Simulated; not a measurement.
## CaO (Fm-3m): O_i (8-fold void), q = −1

Wanted: the geometry of O_i (8-fold void) at charge −1 in CaO (Fm-3m), and the states that it brings. We take a cell of 54 host atoms with 1 O put in.

Program: an electronic-structure code. Level of theory: plane-wave PAW DFT, r2SCAN and PBEsol; relaxation and single points of a defect supercell at fixed charge in a uniform background. Results are calculated unless marked as measured.

### Step 1. The starting structure

The cell holds 55 atoms: 27 Ca and 28 O. Cell: a = 10.173 Å, b = 10.173 Å, c = 10.173 Å, α = 60.0°, β = 60.0°, γ = 60.0°. It derives from CaO (space group Fm-3m). Nearest the centre at fractional (0.083, 0.750, 0.750): O55 at 0.00 Å, O54 at 2.08 Å, Ca17 at 2.08 Å, Ca5 at 2.08 Å, O16 at 2.08 Å, O12 at 2.08 Å, Ca13 at 2.08 Å, Ca35 at 2.08 Å. The cell carries charge −1.

Known beforehand: the electronic dielectric constant, 3.85, and the static one, 16.67, computed on the host (DFPT, PBEsol, on the r2SCAN cell), and a cell off the functional's own equilibrium shifts the ionic part.

The cell's shortest repeat is 10.2 Å.

Spin is on, and the cell's moment is fixed at 1 μB.

### Step 2. Geometry, r2SCAN

Each atom starts 0.05 Å or so off its site in a random direction: a symmetric start keeps its symmetry, and would miss off-centre moves and Jahn–Teller distortions. Forces are taken at one point at (¼, ¼, ¼). The cell holds 1 electron more than the neutral one, with a uniform background that keeps it neutral on the whole. The electron count is odd, so at least one spin is unpaired; this run locks the moment at 1 μB.

Input file qm1_M1.relax/input.yaml:

```yaml
crystal:
  lattice:
    - [0.0, 7.19307716, 7.19307716]
    - [7.19307716, 0.0, 7.19307716]
    - [7.19307716, 7.19307716, 0.0]
  atoms:
    - { symbol: Ca, position: [0.0, 0.0, 0.0] }
    - { symbol: O, position: [0.16666667, 0.16666667, 0.16666667] }
    - { symbol: Ca, position: [0.0, 0.0, 0.33333333] }
    - { symbol: O, position: [0.16666667, 0.16666667, 0.5] }
    - { symbol: Ca, position: [0.0, 0.0, 0.66666667] }
    - { symbol: O, position: [0.16666667, 0.16666667, 0.83333333] }
    - { symbol: Ca, position: [0.0, 0.33333333, 0.0] }
    - { symbol: O, position: [0.16666667, 0.5, 0.16666667] }
    - { symbol: Ca, position: [0.0, 0.33333333, 0.33333333] }
    - { symbol: O, position: [0.16666667, 0.5, 0.5] }
    - { symbol: Ca, position: [0.0, 0.33333333, 0.66666667] }
    - { symbol: O, position: [0.16666667, 0.5, 0.83333333] }
    - { symbol: Ca, position: [0.0, 0.66666667, 0.0] }
    - { symbol: O, position: [0.16666667, 0.83333333, 0.16666667] }
    - { symbol: Ca, position: [0.0, 0.66666667, 0.33333333] }
    - { symbol: O, position: [0.16666667, 0.83333333, 0.5] }
    - { symbol: Ca, position: [0.0, 0.66666667, 0.66666667] }
    - { symbol: O, position: [0.16666667, 0.83333333, 0.83333333] }
    - { symbol: Ca, position: [0.33333333, 0.0, 0.0] }
    - { symbol: O, position: [0.5, 0.16666667, 0.16666667] }
    - { symbol: Ca, position: [0.33333333, 0.0, 0.33333333] }
    - { symbol: O, position: [0.5, 0.16666667, 0.5] }
    - { symbol: Ca, position: [0.33333333, 0.0, 0.66666667] }
    - { symbol: O, position: [0.5, 0.16666667, 0.83333333] }
    - { symbol: Ca, position: [0.33333333, 0.33333333, 0.0] }
    - { symbol: O, position: [0.5, 0.5, 0.16666667] }
    - { symbol: Ca, position: [0.33333333, 0.33333333, 0.33333333] }
    - { symbol: O, position: [0.5, 0.5, 0.5] }
    - { symbol: Ca, position: [0.33333333, 0.33333333, 0.66666667] }
    - { symbol: O, position: [0.5, 0.5, 0.83333333] }
    - { symbol: Ca, position: [0.33333333, 0.66666667, 0.0] }
    - { symbol: O, position: [0.5, 0.83333333, 0.16666667] }
    - { symbol: Ca, position: [0.33333333, 0.66666667, 0.33333333] }
    - { symbol: O, position: [0.5, 0.83333333, 0.5] }
    - { symbol: Ca, position: [0.33333333, 0.66666667, 0.66666667] }
    - { symbol: O, position: [0.5, 0.83333333, 0.83333333] }
    - { symbol: Ca, position: [0.66666667, 0.0, 0.0] }
    - { symbol: O, position: [0.83333333, 0.16666667, 0.16666667] }
    - { symbol: Ca, position: [0.66666667, 0.0, 0.33333333] }
    - { symbol: O, position: [0.83333333, 0.16666667, 0.5] }
    - { symbol: Ca, position: [0.66666667, 0.0, 0.66666667] }
    - { symbol: O, position: [0.83333333, 0.16666667, 0.83333333] }
    - { symbol: Ca, position: [0.66666667, 0.33333333, 0.0] }
    - { symbol: O, position: [0.83333333, 0.5, 0.16666667] }
    - { symbol: Ca, position: [0.66666667, 0.33333333, 0.33333333] }
    - { symbol: O, position: [0.83333333, 0.5, 0.5] }
    - { symbol: Ca, position: [0.66666667, 0.33333333, 0.66666667] }
    - { symbol: O, position: [0.83333333, 0.5, 0.83333333] }
    - { symbol: Ca, position: [0.66666667, 0.66666667, 0.0] }
    - { symbol: O, position: [0.83333333, 0.83333333, 0.16666667] }
    - { symbol: Ca, position: [0.66666667, 0.66666667, 0.33333333] }
    - { symbol: O, position: [0.83333333, 0.83333333, 0.5] }
    - { symbol: Ca, position: [0.66666667, 0.66666667, 0.66666667] }
    - { symbol: O, position: [0.83333333, 0.83333333, 0.83333333] }
    - { symbol: O, position: [0.083333, 0.75, 0.75] }
  host:
    repeats: [3, 3, 3]
    atoms:
      - { symbol: Ca, position: [0.0, 0.0, 0.0] }
      - { symbol: O, position: [0.5, 0.5, 0.5] }
total_charge: -1
basis:
  ecutwfc: 500
  xc_grid: 2
hamiltonian:
  xc: r2scan
  pseudopotentials: { kind: paw, paw: { folder: soft_1 } }
kpoints:
  mp_grid: { grid: [1, 1, 1], shift: [0.25, 0.25, 0.25] }
magnetization:
  spin_polarized: true
  initial_magnetization: 1
  spin_locking: { lock_magnetization: hard }
scf:
  occupations: { method: fixed }
  max_iter: 60
output:
  forces: true
  charged_corrections:
    epsilon: 3.85
    static_epsilon: 16.67
    defect_position: [0.083333, 0.75, 0.75]
relax:
  f_tol: 0.02
  max_steps: 80
  random_displacement: { amplitude: 0.05, seed: 7811 }
checkpoint:
  write: "../qm1_M1.relax.run"
  compress: false
  write_wavefunctions: true
  write_every: 100000
```

Run with:

```
> dft run input.yaml --threads 4 --pin off --max-ram 15073MiB --backend cpu --events-out ev --progress --plain --runs-dir out
```

Numbers of over 12 decimals in the logs are rounded to 6 here.

Output:

```text
[... repeated set-up lines and file paths are left out, and long positions are rounded to six places ...]
Warning: This run holds its total moment fixed (magnetization.spin_locking.lock_magnetization: hard) and mixes its density by anderson or broyden (scf.mixing.algorithm, typed or taken by auto). [...]
Engine: dft, aarch64-unknown-linux-gnu
Pseudopotentials: kind: paw
Pseudopotential: Ca, paw, valence charge 10, recommended cutoff 500 eV (meta_gga), soft_1/Ca.paw
Pseudopotential: O, paw, valence charge 6, recommended cutoff 500 eV (meta_gga), soft_1/O.paw
Functional definition: r2SCAN
  parameter k0 = 0.174
  parameter k1 = 0.065
  parameter a1 = 4.9479
  exchange = r2scan_x(k0 = k0, k1 = k1, a1 = a1)
  correlation = r2scan_c
Crystal: 55 atoms, lattice volume = 744.345 Å³
Basis set: ecut = 500 eV, 18883 PW (Γ), exchange–correlation on 150×150×150 points (8 copies of the dense FFT grid, shifted against one another)
Bands: 275, of which v1, the nominal top of the filled ones, is band 220 counted from 1 (219 counted from 0)
Symmetry: 1 space group operations
k-points: 1
Non-local potential: Ca, projectors of the file, l = 0: 3, l = 1: 2, l = 2: 2
Non-local potential: O, projectors of the file, l = 0: 2, l = 1: 2, l = 2: 1
PAW form: soft (Blöchl's): semilocal exchange-correlation on the pseudo side does not see the compensation charge
PAW frozen core: Ca, regenerated for the run's functional (the file was generated under x = pbe(κ = 0.804, μ = 0.219515), c = pbe(β = 0.066725))
PAW frozen core: O, regenerated for the run's functional (the file was generated under x = pbe(κ = 0.804, μ = 0.219515), c = pbe(β = 0.066725))
PAW one-centre angular grid: Ca, 302 points (default); XC on 160 Gauss nodes
PAW one-centre angular grid: O, 302 points (default); XC on 160 Gauss nodes
Initial density: superposition of atomic densities (chi_scale 0.1, normalization cell, long waves kept (reshape's long-wave potential 0.31 eV rms))
Starting moments: Σ|m| = 1 μB on 55 of 55 sites
Initial wavefunctions: pseudopotential atomic-orbital guess
Functional: x = r2scan, c = r2scan; τ floored in thin density (d = 2e-4 eV/Å³)
SCF iter   1: F=—  HF=-65195.952493 eV  |F-HF|=—  |Δ(HF+E_count)|=         —  Δρ=4.97e-2 (↑4.71e-2 ↓4.97e-2)  dr2=7.18e1  dr2_τ=3.96e-1  dr2_m=1.43e-1  M=1.000 μB ∫|m|=1.020 μB  β_m=1.20  ethr=3.10e-3  ⟨swp⟩=10.0  Hψ=2970  notcnv=0  defer=102
preconditioner: auto → Resta (q_TF=auto, 2.498 Å⁻¹)  ε∞=3.2  [insulator: Δε(μ)=0.063 eV  Ē_g=17.985 eV  n_scr=180 (ndim 8)  ℏωp=26.7 eV  f_vac=0.000  ε∞_Penn≈3.2]
spin=Collinear: Resta preconditioning applied to the charge; magnetization (m = ρ↑ − ρ↓) channel mixes plain (no charge-response kernel on spin).
SCF iter   2: F=—  HF=-65189.495495 eV  |F-HF|=—  |Δ(HF+E_count)|=    6.46e0  Δρ=2.06e-2 (↑2.06e-2 ↓1.99e-2)  dr2=1.15e1  dr2_τ=3.62e-1  dr2_m=9.07e-2  M=1.000 μB ∫|m|=1.080 μB  β_m=1.20  ethr=3.10e-3  ⟨swp⟩=4.0  Hψ=1144  notcnv=0  defer=105  κ⁻¹=1.0e0(r=1)
SCF iter   3: F=—  HF=-65189.320225 eV  |F-HF|=—  |Δ(HF+E_count)|=   1.75e-1  Δρ=1.36e-2 (↑1.35e-2 ↓1.36e-2)  dr2=5.45e0  dr2_τ=6.31e-2  dr2_m=1.50e-2  M=1.000 μB ∫|m|=1.127 μB  β_m=1.20  ethr=2.61e-3  ⟨swp⟩=2.5  Hψ=688  notcnv=0  defer=98  κ⁻¹=4.0e-2(r=2)
SCF iter   4: F=—  HF=-65190.485518 eV  |F-HF|=—  |Δ(HF+E_count)|=    1.17e0  Δρ=7.50e-3 (↑7.50e-3 ↓7.39e-3)  dr2=1.66e0  dr2_τ=2.02e-2  dr2_m=1.30e-3  M=1.000 μB ∫|m|=1.154 μB  β_m=1.20  ethr=1.24e-3  ⟨swp⟩=3.0  Hψ=839  notcnv=0  defer=99  κ⁻¹=7.8e-3(r=3)
SCF iter   5: F=—  HF=-65191.039777 eV  |F-HF|=—  |Δ(HF+E_count)|=   5.54e-1  Δρ=3.16e-3 (↑3.05e-3 ↓3.16e-3)  dr2=1.79e-1  dr2_τ=4.91e-3  dr2_m=1.61e-3  M=1.000 μB ∫|m|=1.151 μB  β_m=1.20  ethr=3.78e-4  ⟨swp⟩=2.0  Hψ=923  notcnv=0  defer=102  κ⁻¹=1.7e-3(r=4)
SCF iter   6: F=—  HF=-65191.087220 eV  |F-HF|=—  |Δ(HF+E_count)|=   4.74e-2  Δρ=1.88e-3 (↑1.88e-3 ↓1.87e-3)  dr2=5.92e-2  dr2_τ=1.54e-3  dr2_m=9.03e-5  M=1.000 μB ∫|m|=1.154 μB  β_m=1.20  ethr=4.09e-5  ⟨swp⟩=2.5  Hψ=630  notcnv=0  defer=107  κ⁻¹=4.6e-4(r=5)
SCF iter   7: F=—  HF=-65191.104756 eV  |F-HF|=—  |Δ(HF+E_count)|=   1.75e-2  Δρ=7.52e-4 (↑6.70e-4 ↓7.52e-4)  dr2=9.07e-3  dr2_τ=2.40e-4  dr2_m=1.83e-4  M=1.000 μB ∫|m|=1.155 μB  β_m=1.20  ethr=1.35e-5  ⟨swp⟩=2.5  Hψ=736  notcnv=0  defer=107  κ⁻¹=6.8e-5(r=6)
SCF iter   8: F=—  HF=-65191.110064 eV  |F-HF|=—  |Δ(HF+E_count)|=   5.31e-3  Δρ=2.33e-4 (↑2.30e-4 ↓2.33e-4)  dr2=6.60e-4  dr2_τ=3.52e-5  dr2_m=4.69e-5  M=1.000 μB ∫|m|=1.154 μB  β_m=1.20  ethr=2.07e-6  ⟨swp⟩=2.0  Hψ=835  notcnv=0  defer=107  κ⁻¹=2.3e-5(r=7)
SCF iter   9: F=—  HF=-65191.110851 eV  |F-HF|=—  |Δ(HF+E_count)|=   7.87e-4  Δρ=1.62e-4 (↑1.49e-4 ↓1.62e-4)  dr2=2.40e-4  dr2_τ=1.53e-5  dr2_m=3.64e-6  M=1.000 μB ∫|m|=1.154 μB  β_m=1.20  ethr=1.50e-7  ⟨swp⟩=2.0  Hψ=651  notcnv=0  defer=107  κ⁻¹=1.8e-6(r=8)
SCF iter  10: F=—  HF=-65191.111128 eV  |F-HF|=—  |Δ(HF+E_count)|=   2.77e-4  Δρ=8.98e-5 (↑8.88e-5 ↓8.98e-5)  dr2=7.75e-5  dr2_τ=4.92e-6  dr2_m=1.18e-6  M=1.000 μB ∫|m|=1.154 μB  β_m=1.20  ethr=5.46e-8  ⟨swp⟩=2.0  Hψ=737  notcnv=0  defer=107  κ⁻¹=7.9e-6(r=8)
SCF iter  11: F=—  HF=-65191.111243 eV  |F-HF|=—  |Δ(HF+E_count)|=   1.15e-4  Δρ=2.22e-5 (↑1.45e-5 ↓2.22e-5)  dr2=4.18e-6  dr2_τ=8.99e-8  dr2_m=2.38e-7  M=1.000 μB ∫|m|=1.154 μB  β_m=1.20  ethr=2.28e-9  ⟨swp⟩=2.0  Hψ=1621  notcnv=0  κ⁻¹=1.6e-6(r=8)
SCF iter  12: F=-65191.111246 eV  HF=-65191.111245 eV  |F-HF|=1.33e-6  |Δ(HF+E_count)|=   1.78e-6  Δρ=1.62e-5 (↑1.09e-5 ↓1.62e-5)  dr2=2.18e-6  dr2_τ=3.14e-8  dr2_m=8.12e-8  M=1.000 μB ∫|m|=1.154 μB  ethr=9.52e-10  ⟨swp⟩=3.0  Hψ=1166  notcnv=0
SCF 1 converged in 12 iterations: F = -65191.111246 eV  dr2 = 2.18e-6
  greatest PAW one-centre occupation: 0.995 electrons in one spin orbital (limit 2), on the Ca atom at site 4 (counted from 0), in its partial waves of l = 0
relax step   1: F+E_penalty+E_count = -65191.11124592 eV  Δ(F+E_penalty+E_count) = +0.000e0 eV  max|allowed force component| = 3.469e0 eV/Å  Δτ_max = 0.0000 Å  (12 SCF iters, dr2 threshold 1.00e-5 eV, accepted)
[... the SCF cycles and remarks between the steps are left out from here to the last step ...]
relax step   2: F+E_penalty+E_count = -65193.74510210 eV  Δ(F+E_penalty+E_count) = -2.634e0 eV  max|allowed force component| = 1.563e0 eV/Å  Δτ_max = 0.1949 Å  (8 SCF iters, dr2 threshold 1.00e-4 eV, accepted)
relax step   3: F+E_penalty+E_count = -65194.50509326 eV  Δ(F+E_penalty+E_count) = -7.600e-1 eV  max|allowed force component| = 5.583e-1 eV/Å  Δτ_max = 0.1695 Å  (8 SCF iters, dr2 threshold 1.00e-4 eV, accepted)
[...]
SCF iter   2: F=—  HF=-65194.652096 eV  |F-HF|=—  |Δ(HF+E_count)|=   3.09e-3  Δρ=1.75e-4 (↑1.75e-4 ↓1.74e-4)  dr2=4.61e-4  dr2_τ=9.89e-6  dr2_m=2.78e-6  M=1.000 μB ∫|m|=1.175 μB  β_m=1.20  ethr=2.61e-7  ⟨swp⟩=2.0  Hψ=1031  notcnv=0  defer=107  κ⁻¹=1.0e0(r=1)
SCF iter   3: F=—  HF=-65194.652072 eV  |F-HF|=—  |Δ(HF+E_count)|=   2.44e-5  Δρ=1.16e-4 (↑1.10e-4 ↓1.16e-4)  dr2=1.83e-4  dr2_τ=3.91e-6  dr2_m=2.57e-7  M=1.000 μB ∫|m|=1.175 μB  β_m=1.20  ethr=1.05e-7  ⟨swp⟩=2.0  Hψ=620  notcnv=0  defer=104  κ⁻¹=1.8e-2(r=2)
SCF iter   4: F=—  HF=-65194.652081 eV  |F-HF|=—  |Δ(HF+E_count)|=   8.94e-6  Δρ=3.40e-5 (↑3.40e-5 ↓3.17e-5)  dr2=1.49e-5  dr2_τ=3.81e-7  dr2_m=2.04e-7  M=1.000 μB ∫|m|=1.175 μB  β_m=1.20  ethr=4.17e-8  ⟨swp⟩=2.0  Hψ=838  notcnv=0  defer=98  κ⁻¹=1.6e-3(r=3)
SCF iter   5: F=—  HF=-65194.653569 eV  |F-HF|=—  |Δ(HF+E_count)|=   1.49e-3  Δρ=1.58e-5 (↑1.55e-5 ↓1.58e-5)  dr2=4.39e-6  dr2_τ=1.01e-7  dr2_m=2.53e-8  M=1.000 μB ∫|m|=1.175 μB  β_m=1.20  ethr=3.39e-9  ⟨swp⟩=2.0  Hψ=729  notcnv=0  defer=98  κ⁻¹=6.2e-4(r=4)
SCF iter   6: F=—  HF=-65194.653570 eV  |F-HF|=—  |Δ(HF+E_count)|=   1.29e-6  Δρ=6.99e-6 (↑6.02e-6 ↓6.99e-6)  dr2=9.79e-7  dr2_τ=1.89e-8  dr2_m=1.41e-8  M=1.000 μB ∫|m|=1.175 μB  β_m=1.20  ethr=9.99e-10  ⟨swp⟩=2.0  Hψ=837  notcnv=0  defer=98  κ⁻¹=9.4e-5(r=5)
SCF iter   7: F=—  HF=-65194.653570 eV  |F-HF|=—  |Δ(HF+E_count)|=   1.55e-7  Δρ=2.99e-6 (↑2.99e-6 ↓2.76e-6)  dr2=1.53e-7  dr2_τ=5.63e-9  dr2_m=6.21e-9  M=1.000 μB ∫|m|=1.175 μB  β_m=1.20  ethr=2.23e-10  ⟨swp⟩=2.0  Hψ=837  notcnv=0  defer=98  κ⁻¹=4.7e-5(r=6)
SCF iter   8: F=-65194.653570 eV  HF=-65194.653570 eV  |F-HF|=1.71e-8  |Δ(HF+E_count)|=   6.61e-8  Δρ=2.14e-6 (↑1.93e-6 ↓2.14e-6)  dr2=4.64e-8  dr2_τ=1.57e-9  dr2_m=9.58e-10  M=1.000 μB ∫|m|=1.175 μB  ethr=2.28e-11  ⟨swp⟩=3.0  Hψ=1402  notcnv=0
SCF 12 converged in 8 iterations: F = -65194.653570 eV  dr2 = 4.64e-8
relax step  12: F+E_penalty+E_count = -65194.65357033 eV  Δ(F+E_penalty+E_count) = -5.724e-5 eV  max|allowed force component| = 1.501e-2 eV/Å  Δτ_max = 0.0053 Å  (8 SCF iters, accepted)
NSCF: frozen V_eff on 1 k-points
the band table was solved once a step of the walk had ended and its energy, with any forces and stress, was formed, with the checks that follow a solve (2501 applications of the Hamiltonian). They found nothing against the state; [...]
iter 1 solved again at ethr=1.06e-11 eV; its pass at ethr=3.10e-3 eV (dr2=4.66e-8 eV) is discarded
SCF iter   1: F=—  HF=-65194.653570 eV  |F-HF|=—  |Δ(HF+E_count)|=         —  Δρ=2.14e-6 (↑1.94e-6 ↓2.14e-6)  dr2=4.64e-8  dr2_τ=1.58e-9  dr2_m=9.60e-10  M=1.000 μB ∫|m|=1.175 μB  β_m=1.20  ethr=1.06e-11  ⟨swp⟩=1.0  Hψ=1532  notcnv=0
SCF iter   2: F=-65194.653570 eV  HF=-65194.653570 eV  |F-HF|=1.37e-8  |Δ(HF+E_count)|=   1.12e-8  Δρ=1.44e-6 (↑1.42e-6 ↓1.44e-6)  dr2=2.31e-8  dr2_τ=7.70e-10  dr2_m=1.64e-11  M=1.000 μB ∫|m|=1.175 μB  ethr=1.06e-11  ⟨swp⟩=3.0  Hψ=1165  notcnv=0
SCF 13 converged in 2 iterations: F = -65194.653570 eV  dr2 = 2.31e-8
NSCF: frozen V_eff on 1 k-points
the band table was solved once a step of the walk had ended and its energy, with any forces and stress, was formed, with the checks that follow a solve (1765 applications of the Hamiltonian). They found nothing against the state; [...]
SCF converged after 2 iterations
Stability not checked: this state was not tested for a lower state beside it, because the mixer in use, unlike msr1, does not test its closes by its own steps (another_mixer; see scf.mixing.algorithm and scf.lower_state_search)
Magnetization: 1.0000 μB (220.0000 up, 219.0000 down)
Absolute magnetization: 1.1774 μB (∫|ρ↑−ρ↓|, with the PAW one-centre terms)
Spin contamination: 0.0084 ħ² per cell (⟨S²⟩ above its minimum at these occupations)
Per-site moments (μB) at R_I (Å): [(9.44331156678713e-5, 0.925523), (0.00741766, 0.981523), (2.435261749926204e-6, 0.923819), [... 52 left out ...]
Free energy (F): -65194.653570 eV
Harris-Foulkes:  -65194.653570 eV  (|F-HF|=1.37e-8)
Internal energy: -65194.653570 eV  (E = F + TS)
E sigma→0 (E₀):  -65194.653570 eV
Fermi energy:    8.311546 (↑ 8.311546, ↓ 8.105985) eV
--- Per-component energies (eV) ---
  E_band       = -2987.385289
  E_kinetic    = 11724.577940
  E_local      = -24250.149375  (includes V_loc(G=0)·N_el)
  E_nonlocal   = 3873.262304
  E_hartree    = 8071.659340
  E_xc         = -5488.759990
  E_vxc        = -7816.479764  (∫ρ·V_xc dr)
  E_paw        = -28135.096852  (= ΣΔE_a)
  E_vpaw       = -3141.528359  (= ΣTr[D̂ρ^β])
  E_aug_tail   = 0.007475  (compensation charges beyond the density's cutoff)
  E_vtau       = 479.605818  (kinetic-family band-sum trace: ∫τ·v_τ [+ j·A + Jᵃ·Aᵃ] dr)
  E_ewald      = -30983.302091
  E_core_change = -6.852321  (= ΣΔE_core)
  E_smearing   = -0.000000  (= −TS)
  E_closure    = -0.000000  (closes the sum)
  E_deformation_potential = -19.451872  (in the stress; not in F)
  Σ components = -65194.653570   (vs F -65194.653570, Δ=0.00e0)
--- Forces (eV/Å), atoms counted from 1 ---
  atom   1  Ca     0.00100824     0.00462616     0.01115355
  atom   2  O     -0.00193565    -0.00080325     0.00172347
  [... 2 atoms left out ...]
  atom   5  Ca    -0.00141572     0.01132613     0.00525758
  [... 6 atoms left out ...]
  atom  12  O      0.00221796    -0.00135787     0.00592941
  atom  13  Ca     0.00583665     0.00962957    -0.00837198
  [... 2 atoms left out ...]
  atom  16  O      0.00708829     0.00117379    -0.00534884
  atom  17  Ca    -0.01262493    -0.00392121    -0.01260478
  atom  18  O     -0.00292685    -0.00487679    -0.00468161
  [... 16 atoms left out ...]
  atom  35  Ca     0.00121869     0.00152205     0.00362879
  [... 12 atoms left out ...]
  atom  48  O      0.00565935    -0.00267844     0.00008530
  [... 5 atoms left out ...]
  atom  54  O     -0.00388656     0.00073206     0.01043878
  atom  55  O      0.01143483    -0.01195968     0.01601580
  max |Σ_I F_I| component: 5.99e-2 eV/Å
--- Charged-cell corrections in eV (Makov–Payne, q = -1.000 e, ε = 16.670) ---
  F (periodic)     = -65194.653570  (uncorrected; the corrections below are reported, never added to it)
  E_corr1          = +0.137647  (monopole, q²α_M/2εL)
  F Makov-Payne    = -65194.515923  (F + E_corr1; no measured alignment; for a localised charge, not one spread in a band: unchecked)
  no potential alignment in this run, which stands beside a crystal: run the host's input off dft write-host-input, and read the two finished runs by dft place-levels (neither reads a slab, a wire or a sheet, whose cell leaves a vacuum)
--- Band table (eV) ---
  k-point 0 ↑: bands = ["-31.5828", "-31.5731", "-31.5577", "-31.5461", [... 267 left out ...] "15.9707", "15.9805", "15.9999", "16.0223"]
  k-point 0 ↓: bands = ["-31.5823", "-31.5734", "-31.5465", "-31.5459", [... 267 left out ...] "15.9826", "15.9847", "16.0043", "16.0233"]
--- Relaxed structure (12 steps of the walk, 10 accepted, 0 SCFs on fresh bases) ---
  F+E_penalty+E_count = -65194.65357033 eV   max|allowed force component| = 1.501e-2 eV/Å
  atoms:
    - { symbol: Ca, position: [2.718216978151518e-5, 0.002557, -0.000650] }
    - { symbol: O, position: [0.165976, 0.168369, 0.166319] }
    [... 2 atoms left out ...]
    - { symbol: Ca, position: [0.006665, -0.020581, 0.672977] }
    [... 6 atoms left out ...]
    - { symbol: O, position: [0.184081, 0.450023, 0.850785] }
    - { symbol: Ca, position: [-0.005125, 0.665591, 0.011970] }
    [... 2 atoms left out ...]
    - { symbol: O, position: [0.173733, 0.852310, 0.466830] }
    - { symbol: Ca, position: [-0.006966, 0.665661, 0.659418] }
    - { symbol: O, position: [0.174198, 0.850681, 0.840476] }
    [... 16 atoms left out ...]
    - { symbol: Ca, position: [0.346040, 0.665546, 0.661053] }
    [... 12 atoms left out ...]
    - { symbol: O, position: [0.831543, 0.500230, 0.832464] }
    [... 5 atoms left out ...]
    - { symbol: O, position: [0.800621, 0.852099, 0.840090] }
    - { symbol: O, position: [0.100564, 0.695608, 0.766439] }
```

The job ended after 6.8 min (4 threads of Arm Neoverse V1, shared host; peak memory 3.2 GiB).

The steps of the relaxation:

| step | energy less that of the first step (eV) | largest force component (eV/Å) |
| --- | --- | --- |
| 1 | 0.0000 | 3.4686 |
| 2 | -2.6339 | 1.5633 |
| 3 | -3.3938 | 0.5583 |
| 4 | -3.4570 | 0.5552 |
| 5 | -3.5230 | 0.2540 |
| 6 | -3.5373 | 0.0931 |
| 7 | -3.5405 | 0.0762 |
| 8 | -3.5423 | 0.0222 |
| 9 | -3.5422 | 0.0234 |
| 10 | -3.5423 | 0.0223 |
| 11 | -3.5422 | 0.0232 |
| 12 | -3.5423 | 0.0150 |

Relaxation steps 9, 11 were tried and not accepted.

The atoms that moved most (Å, from the sites as typed, ahead of the random displacement, the mean shift of all atoms taken out):

| atom | dx | dy | dz | length |
| --- | --- | --- | --- | --- |
| O55 | -0.270 | 0.242 | -0.266 | 0.450 |
| O12 | -0.230 | 0.251 | -0.233 | 0.413 |
| O16 | -0.099 | -0.188 | 0.188 | 0.284 |
| O54 | 0.187 | -0.187 | -0.099 | 0.282 |
| O18 | 0.180 | 0.105 | 0.180 | 0.275 |
| Ca5 | -0.099 | 0.093 | -0.099 | 0.168 |
| Ca17 | -0.056 | -0.102 | -0.056 | 0.129 |
| Ca35 | -0.045 | 0.051 | 0.084 | 0.108 |

The largest force component ends at 0.0150 eV/Å, within the tolerance of 0.02 eV/Å. The energy fell by 3.54 eV, counted from the randomly displaced start.

Neighbours of O55 at the end:

| atom | distance (Å) |
| --- | --- |
| O12 | 2.040 |
| Ca17 | 2.081 |
| Ca35 | 2.089 |
| Ca13 | 2.090 |
| Ca5 | 2.357 |
| O16 | 2.538 |
| O54 | 2.541 |
| O18 | 2.559 |

(Continued in part 2 of 2.)

[Logs are printed without paths, hosts, clocks, repeated set-up lines and the standing remarks that a program may print on its own settings, such as how far it seeks lower states.]

[Hosts, paths, dates, database ids (printed as entryN), source tags and the programs' standing remarks are cut or masked in the printed files.]

[A defect's name tells the site on which it was built; relaxed atoms can leave that site.]

[For some hosts the program warned that the k-mesh of the response run may be too coarse for force constants and the static dielectric constant; such warnings are not shown here.]
